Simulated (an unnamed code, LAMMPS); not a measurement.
**Glassy Ca3Al2Si3O12 (120 atoms) in motion**

Aim: follow glassy Ca3Al2Si3O12 (120 atoms) for a short time with forces from DFT, then look at structure and electrons in the last frame.

Main program and level: unnamed code; Kohn-Sham DFT, PBE, PAW (set soft_2), plane waves.

**1. Starting point**

The cell holds 120 atoms: 12 Al, 18 Ca, 72 O and 18 Si. Its edges and angles: a = 11.667 Å, b = 11.667 Å, c = 11.667 Å, α = 90.0°, β = 90.0°, γ = 90.0°. 120 atoms (12 Al, 18 Ca, 72 O, 18 Si) placed at random at 2.84 g/cm³, melted at 4500 K for 20 ps at fixed volume with the Morse and Coulomb pair potential with partial charges (Pedone, Malavasi, Menziani, Cormack and Segre, J. Phys. Chem. B 110, 11780 (2006)). Quenched from 4500 K to 300 K at 10 K/ps and fixed volume, held 20 ps at zero pressure.

Before any run, some limits are plain. The quench rate of 10 K/ps is many orders above laboratory rates, so the cell is likely richer in defects and strain than a real sample. The network of bonds at the start is that of the classical potential that made the cell. The Brillouin zone is sampled at Γ only, in a cell whose shortest periodic width is 12 Å.

**2. How the cell was made**

A classical potential supplies the starting structure, since it reaches far longer times than DFT.

This step: classical MD, Morse and Coulomb pair potential with partial charges (Pedone, Malavasi, Menziani, Cormack and Segre, J. Phys. Chem. B 110, 11780 (2006)) (LAMMPS 22 Jul 2025 - Update 4).

File in.lmp:

```
# melt-quench of Al12Ca18O72Si18
units metal
atom_style charge
boundary p p p
region box block 0 11.6422 0 11.6422 0 11.6422
create_box 4 box
mass 1 26.9815   # Al
mass 2 40.0780   # Ca
mass 3 15.9990   # O
mass 4 28.0850   # Si
create_atoms 1 random 12 787998 NULL overlap 1.5 maxtry 2000
create_atoms 2 random 18 788005 NULL overlap 1.5 maxtry 2000
create_atoms 3 random 72 788012 NULL overlap 1.5 maxtry 2000
create_atoms 4 random 18 788019 NULL overlap 1.5 maxtry 2000
pair_style hybrid/overlay pedone 5.5 coul/long 8.0
pair_coeff * * coul/long
pair_coeff 1 3 pedone 0.361581 1.900442 2.164818 0.9   # Al-O
pair_coeff 2 3 pedone 0.030211 2.241334 2.923245 5   # Ca-O
pair_coeff 3 3 pedone 0.042395 1.379316 3.618701 22   # O-O
pair_coeff 3 4 pedone 0.340554 2.006700 2.100000 1   # Si-O
set type 1 charge 1.8
set type 2 charge 1.2
set type 3 charge -1.2
set type 4 charge 2.4
kspace_style pppm 1.0e-4
neigh_modify delay 0 every 1 check yes
thermo_style custom step time temp pe press density
thermo_modify norm yes
timestep 0.002
thermo 100
min_style cg
minimize 1e-4 1e-4 200 2000
reset_timestep 0
velocity all create 4500 787999 mom yes dist gaussian
# [... 11 lines left out ...]
fix md all nvt temp 4500 300 0.2
run 210000 post no
unfix md
thermo 3333
fix md all npt temp 300 300 0.2 iso 0 0 2
run 10000 post no
unfix md
write_dump all custom glass.dump id type xs ys zs modify sort id
```

The run is started by

```console
$ lmp -in in.lmp -log none -nocite
```

Numbers of over 12 decimals in the logs are rounded to 6 here.

Log:

```text
LAMMPS (22 Jul 2025 - Update 4)
Created orthogonal box = (0 0 0) to (11.6422 11.6422 11.6422)
Created 12 atoms
Created 18 atoms
Created 72 atoms
Created 18 atoms
PPPM initialization ...
  G vector (1/distance) = 0.37621483
  grid = 12 12 12
  estimated relative force accuracy = 7.2508869e-05
   Step          Time           Temp          PotEng         Press         Density
         0   0              0              0.68356897     959582.79      2.8440164
        99   0.198          0             -13.431756     -18203.492      2.8440164
Minimization stats:
  Stopping criterion = energy tolerance
[... 17 lines left out ...]
[... 1 line left out ...]
   Step          Time           Temp          PotEng         Press         Density
[... 12 lines left out ...]
   Step          Time           Temp          PotEng         Press         Density
[... 1 line left out ...]
    223311   446.622        342.56955     -13.527036      977.27671      2.8429013
    226644   453.288        282.43127     -13.526837      12453.957      2.8608089
    229977   459.954        288.39345     -13.528765     -5661.4636      2.8472206
    231000   462            289.87801     -13.520478     -8574.5524      2.8258805
```

**3. Single point at the start**

The forces at the start show how far the geometry lies from a minimum of this functional.

File input.yaml:

```yaml
crystal:
  lattice:
    - [11.66705, 0.0, 0.0]
    - [0.0, 11.66705, 0.0]
    - [0.0, 0.0, 11.66705]
  atoms:
    - { symbol: Al, position: [0.1587, 0.84499, 0.67821] }
    - { symbol: Al, position: [0.41317, 0.87024, 0.32129] }
    - { symbol: Al, position: [0.01768, 0.9463, 0.88815] }
    - { symbol: Al, position: [0.609, 0.30006, 0.50296] }
    - { symbol: Al, position: [0.78102, 0.18942, 0.91187] }
    - { symbol: Al, position: [0.17157, 0.37637, 0.09486] }
    - { symbol: Al, position: [0.81923, 0.55368, 0.71414] }
    - { symbol: Al, position: [0.25074, 0.65532, 0.22483] }
    - { symbol: Al, position: [0.64338, 0.39849, 0.03091] }
    - { symbol: Al, position: [0.51158, 0.48332, 0.41166] }
    - { symbol: Al, position: [0.61205, 0.68845, 0.72207] }
    - { symbol: Al, position: [0.9646, 0.29413, 0.25468] }
    - { symbol: Ca, position: [0.27867, 0.65801, 0.49569] }
    - { symbol: Ca, position: [0.57596, 0.9823, 0.92452] }
    - { symbol: Ca, position: [0.31394, 0.9894, 0.81873] }
    - { symbol: Ca, position: [0.46975, 0.71634, 0.0429] }
    - { symbol: Ca, position: [0.02796, 0.43064, 0.61342] }
    - { symbol: Ca, position: [0.80718, 0.98284, 0.69285] }
    - { symbol: Ca, position: [0.31927, 0.2985, 0.62489] }
    - { symbol: Ca, position: [0.32442, 0.22886, 0.90081] }
    - { symbol: Ca, position: [0.83859, 0.98461, 0.1228] }
    - { symbol: Ca, position: [0.93005, 0.91926, 0.38445] }
    - { symbol: Ca, position: [0.97024, 0.4247, 0.9035] }
    - { symbol: Ca, position: [0.07124, 0.68713, 0.9299] }
    - { symbol: Ca, position: [0.01244, 0.59813, 0.24273] }
    - { symbol: Ca, position: [0.68742, 0.00833, 0.4049] }
    - { symbol: Ca, position: [0.53703, 0.41519, 0.79045] }
    - { symbol: Ca, position: [0.15693, 0.1247, 0.31114] }
    - { symbol: Ca, position: [0.83092, 0.51562, 0.4051] }
    - { symbol: Ca, position: [0.39264, 0.23436, 0.33542] }
    - { symbol: O, position: [0.31882, 0.37286, 0.12152] }
    - { symbol: O, position: [0.66731, 0.76756, 0.83692] }
    - { symbol: O, position: [0.32606, 0.74285, 0.32136] }
    - { symbol: O, position: [0.47196, 0.64922, 0.75331] }
    - { symbol: O, position: [0.2856, 0.14578, 0.49286] }
    - { symbol: O, position: [0.45533, 0.3728, 0.49631] }
    - { symbol: O, position: [0.39761, 0.02459, 0.63867] }
    - { symbol: O, position: [0.86029, 0.65896, 0.8167] }
    - { symbol: O, position: [0.81539, 0.63093, 0.2121] }
    - { symbol: O, position: [0.60832, 0.03568, 0.73232] }
    - { symbol: O, position: [0.0756, 0.93498, 0.23731] }
    - { symbol: O, position: [0.19058, 0.95393, 0.58544] }
    - { symbol: O, position: [0.77833, 0.85327, 0.26246] }
    - { symbol: O, position: [0.41244, 0.81634, 0.87849] }
    - { symbol: O, position: [0.2747, 0.63481, 0.857] }
    - { symbol: O, position: [0.03734, 0.05664, 0.97685] }
    - { symbol: O, position: [0.19859, 0.327, 0.33389] }
    - { symbol: O, position: [0.23949, 0.92206, 0.09128] }
    - { symbol: O, position: [0.01901, 0.44792, 0.40267] }
    - { symbol: O, position: [0.74562, 0.50321, 0.04075] }
    - { symbol: O, position: [0.55769, 0.13905, 0.54141] }
    - { symbol: O, position: [0.97354, 0.70697, 0.4107] }
    - { symbol: O, position: [0.64138, 0.29848, 0.14128] }
    - { symbol: O, position: [0.67163, 0.31126, 0.90994] }
    - { symbol: O, position: [0.74314, 0.11704, 0.23786] }
    - { symbol: O, position: [0.84376, 0.41425, 0.73869] }
    - { symbol: O, position: [0.0475, 0.38633, 0.1701] }
    - { symbol: O, position: [0.95034, 0.57595, 0.03875] }
    - { symbol: O, position: [0.66093, 0.31848, 0.63845] }
    - { symbol: O, position: [0.1268, 0.87561, 0.82009] }
    - { symbol: O, position: [0.299, 0.78555, 0.69012] }
    - { symbol: O, position: [0.2048, 0.46308, 0.51507] }
    - { symbol: O, position: [0.02522, 0.8523, 0.0354] }
    - { symbol: O, position: [0.79622, 0.73429, 0.01235] }
    - { symbol: O, position: [0.14543, 0.72632, 0.15816] }
    - { symbol: O, position: [0.99982, 0.05752, 0.75899] }
    - { symbol: O, position: [0.1927, 0.5551, 0.31877] }
    - { symbol: O, position: [0.30116, 0.41422, 0.80807] }
    - { symbol: O, position: [0.4574, 0.46225, 0.26948] }
    - { symbol: O, position: [0.65352, 0.4559, 0.43671] }
    - { symbol: O, position: [0.90582, 0.23814, 0.98149] }
    - { symbol: O, position: [0.4618, 0.20905, 0.7439] }
    - { symbol: O, position: [0.73564, 0.06359, 0.96459] }
    - { symbol: O, position: [0.80722, 0.195, 0.75857] }
    - { symbol: O, position: [0.61622, 0.75842, 0.59662] }
    - { symbol: O, position: [0.88927, 0.83035, 0.57449] }
    - { symbol: O, position: [0.89517, 0.61099, 0.59706] }
    - { symbol: O, position: [0.20937, 0.14994, 0.76225] }
    [... 36 atom lines left out ...]
    - { symbol: Si, position: [0.95657, 0.72262, 0.5445] }
    - { symbol: Si, position: [0.07644, 0.16477, 0.72386] }
    - { symbol: Si, position: [0.35097, 0.01048, 0.11448] }
    - { symbol: Si, position: [0.5818, 0.72743, 0.46621] }
    - { symbol: Si, position: [0.41412, 0.46737, 0.13731] }
    - { symbol: Si, position: [0.71608, 0.73594, 0.25634] }
kpoints:
  mp_grid: { grid: [1, 1, 1] }
hamiltonian:
  xc: pbe
scf:
  occupations: { method: fermi_dirac, width: 0.078 }
output:
  forces: true
```

The run is started by

```console
$ dft run input.yaml --threads 4 --pin off --max-ram 8192MiB --backend cpu --events-out ev --progress --plain --runs-dir out
```

Log:

```text
Engine: dft, aarch64-unknown-linux-gnu
Pseudopotentials: kind: paw
Pseudopotential: Al, paw, valence charge 3, recommended cutoff 420 eV (normal), Al.paw
Pseudopotential: Ca, paw, valence charge 10, recommended cutoff 420 eV (normal), Ca.paw
Pseudopotential: O, paw, valence charge 6, recommended cutoff 420 eV (normal), O.paw
Pseudopotential: Si, paw, valence charge 4, recommended cutoff 420 eV (normal), Si.paw
[... 5 lines on functional and potentials left out ...]
Crystal: 120 atoms, lattice volume = 1588.119 Å³
Basis set: ecut = 420 eV, 31103 PW (Γ), exchange–correlation on 160×160×160 points (8 copies of the dense FFT grid, shifted against one another)
Bands: 480, of which v1, the nominal top of the filled ones, is band 360 counted from 1 (359 counted from 0)
Symmetry: 1 space group operations
Space group: P1 (ITA 1), of the structure as read, at distance tolerance 1.2e-4 Å
k-points: 1
[... 9 lines on functional and potentials left out ...]
Initial density: superposition of atomic densities (neutral atoms: chi_scale 0, normalization atom), corrected by the library's trained network
Initial wavefunctions: pseudopotential atomic-orbital guess
Functional: x = pbe(κ = 0.804, μ = 0.219515), c = pbe(β = 0.066725)
SCF iter   1: F=—  HF=-91612.455155 eV  |F-HF|=—  |Δ(HF+E_count)|=         —  Δρ=2.10e-3  dr2=9.40e-2  ethr=1.77e-3  ⟨swp⟩=7.0  Hψ=2269  notcnv=0  defer=68
preconditioner: auto → Resta (q_TF=auto, 2.391 Å⁻¹)  ε∞=3.5  [insulator: Δε(μ)=3.168 eV  Ē_g=15.370 eV  σ=0.078 eV  W_gap=1.00  n_scr=364 (ndim 8)  ℏωp=24.4 eV  f_vac=0.076  D(μ)=0.00/eV (n_scr^D=0)  ε∞_Penn≈3.5]
SCF iter   2: F=—  HF=-91612.464644 eV  |F-HF|=—  |Δ(HF+E_count)|=   9.49e-3  Δρ=1.14e-3  dr2=2.39e-2  ethr=1.31e-5  ⟨swp⟩=2.0  Hψ=886  notcnv=0  defer=68
SCF iter   3: F=—  HF=-91612.466681 eV  |F-HF|=—  |Δ(HF+E_count)|=   2.04e-3  Δρ=5.00e-4  dr2=6.99e-3  ethr=3.31e-6  ⟨swp⟩=2.0  Hψ=587  notcnv=0  defer=5
automatic band count: iteration 3 solves 417 bands in place of 480: the levels show a gap, and the empty bands left out lie too high to hold charge; the band table lists the bands solved (type scf.n_extra_bands for more)
SCF iter   4: F=—  HF=-91612.467539 eV  |F-HF|=—  |Δ(HF+E_count)|=   8.58e-4  Δρ=1.94e-4  dr2=6.91e-4  ethr=9.70e-7  ⟨swp⟩=2.0  Hψ=587  notcnv=0  defer=5
SCF iter   5: F=—  HF=-91612.467478 eV  |F-HF|=—  |Δ(HF+E_count)|=   6.16e-5  Δρ=8.97e-5  dr2=1.51e-4  ethr=9.60e-8  ⟨swp⟩=2.0  Hψ=640  notcnv=0  defer=5
SCF iter   6: F=—  HF=-91612.467497 eV  |F-HF|=—  |Δ(HF+E_count)|=   1.95e-5  Δρ=6.76e-5  dr2=5.82e-5  ethr=2.10e-8  ⟨swp⟩=2.0  Hψ=654  notcnv=0  defer=5
SCF iter   7: F=—  HF=-91612.467573 eV  |F-HF|=—  |Δ(HF+E_count)|=   7.53e-5  Δρ=1.21e-5  dr2=2.42e-6  ethr=8.08e-9  ⟨swp⟩=2.0  Hψ=776  notcnv=0  defer=13
SCF iter   8: F=—  HF=-91612.467575 eV  |F-HF|=—  |Δ(HF+E_count)|=   2.12e-6  Δρ=9.94e-6  dr2=1.33e-6  ethr=3.36e-10  ⟨swp⟩=2.0  Hψ=655  notcnv=0  defer=13
SCF iter   9: F=-91612.467575 eV  HF=-91612.467575 eV  |F-HF|=4.90e-8  |Δ(HF+E_count)|=   3.52e-8  Δρ=2.04e-6  dr2=7.30e-8  ethr=1.39e-11  ⟨swp⟩=3.0  Hψ=1426  notcnv=0
SCF 1 converged in 9 iterations: F = -91612.467575 eV  dr2 = 7.30e-8
  greatest PAW one-centre occupation: 0.995 electrons in one spin orbital (limit 2), on the Ca atom at site 24 (counted from 0), in its partial waves of l = 0
SCF converged after 9 iterations
Free energy (F): -91612.467575 eV
Harris-Foulkes:  -91612.467575 eV  (|F-HF|=4.90e-8)
Internal energy: -91612.467575 eV  (E = F + TS)
E sigma→0 (E₀):  -91612.467575 eV
Entropy (-TS):   -0.000000 eV (-0.000 meV/atom)
Fermi energy:    7.082109 eV
--- Per-component energies (eV) ---
  E_band       = -3799.577203
  E_kinetic    = 18988.673703
  E_local      = -45925.579985  (includes V_loc(G=0)·N_el)
  E_nonlocal   = 5172.673017
  E_hartree    = 16515.114058
  E_xc         = -9352.311080
  E_vxc        = -11178.258546  (∫ρ·V_xc dr)
  E_paw        = -41729.279661  (= ΣΔE_a)
  E_vpaw       = -3887.495966  (= ΣTr[D̂ρ^β])
  E_aug_tail   = 0.182470  (compensation charges beyond the density's cutoff)
  E_ewald      = -35281.940098
  E_smearing   = -0.000000  (= −TS)
  E_closure    = -0.000000  (closes the sum)
  Σ components = -91612.467575   (vs F -91612.467575, Δ=0.00e0)
--- Forces (eV/Å), atoms counted from 1 ---
  atom   1  Al    -0.80318374    -1.14583082    -0.78804028
  atom   2  Al    -0.52569638    -1.97512669     0.70178678
  atom   3  Al    -1.31122691     0.52383898    -0.90154573
  atom   4  Al    -1.64613356     0.66310680    -2.16599125
  atom   5  Al    -1.02066960     2.24396181    -0.89177657
  atom   6  Al     0.17418967    -1.79474542     0.12026039
  atom   7  Al     0.37794478     3.63626328     0.06904537
  atom   8  Al     2.63255118     0.77766711     2.11564493
  atom   9  Al     2.02708006    -2.09255113     1.30721011
  atom  10  Al     0.30371170     1.17645482    -0.96684790
  atom  11  Al    -0.57325532    -0.33990749     0.12727224
  atom  12  Al    -0.28337900    -0.59623135    -0.19407444
  atom  13  Ca     0.05051097     0.58333655    -0.03574147
  atom  14  Ca     0.27619089     0.06327296    -0.64498402
[...]
atom 119  Si     0.46656375     1.63129744     1.93146638
  atom 120  Si    -1.96396178    -3.08260532    -1.72755324
  max |Σ_I F_I| component: 1.94e-4 eV/Å
```

Wall time 22 s (4 threads of Arm Neoverse V1, shared host); peak memory 2.3 GiB; 83 s of CPU time.

Numbers from this run:

| Item | Value |
| --- | --- |
| free energy | -91612.4676 eV |
| free energy per atom | -763.4372 eV/atom |
| SCF cycles | 9 |
| r.m.s. force component | 1.515 eV/Å |
| longest force | 8.457 eV/Å |
| Fermi energy | 7.082 eV |

The r.m.s. force component of 1.5 eV/Å sets the starting point.

Neighbours are counted within 3.08 Å (O-Ca), 2.12 Å (O-Si), 2.33 Å (O-Al).

Length of the force by element and coordination:

```tsv
element	coordination	atoms	mean length of the force (eV/Å)	spread	least	most
Al	all	12	2.16	0.959	0.678	3.66
Al	4	10	2.14	1.02	0.678	3.66
Al	5	2	2.24	0.562	1.68	2.80
Ca	all	18	1.09	0.481	0.301	1.99
Ca	5	3	1.20	0.570	0.705	1.99
Ca	6	10	1.19	0.423	0.576	1.93
Ca	7	3	0.953	0.485	0.301	1.46
Ca	8	2	0.598	0.0888	0.509	0.687
O	all	72	2.32	1.31	0.225	8.46
O	2	8	1.16	0.535	0.669	2.07
O	3	38	2.32	1.09	0.448	5.69
O	4	26	2.68	1.54	0.225	8.46
Si	all	18	3.12	1.61	0.592	8.28
```

(Continued in part 2 of 3.)

[Logs are printed without paths, hosts, clocks, repeated set-up lines and the standing remarks that a program may print on its own settings, such as how far it seeks lower states.]

[Hosts, paths, dates, database ids (printed as entryN), source tags and the programs' standing remarks are cut or masked in the printed files.]
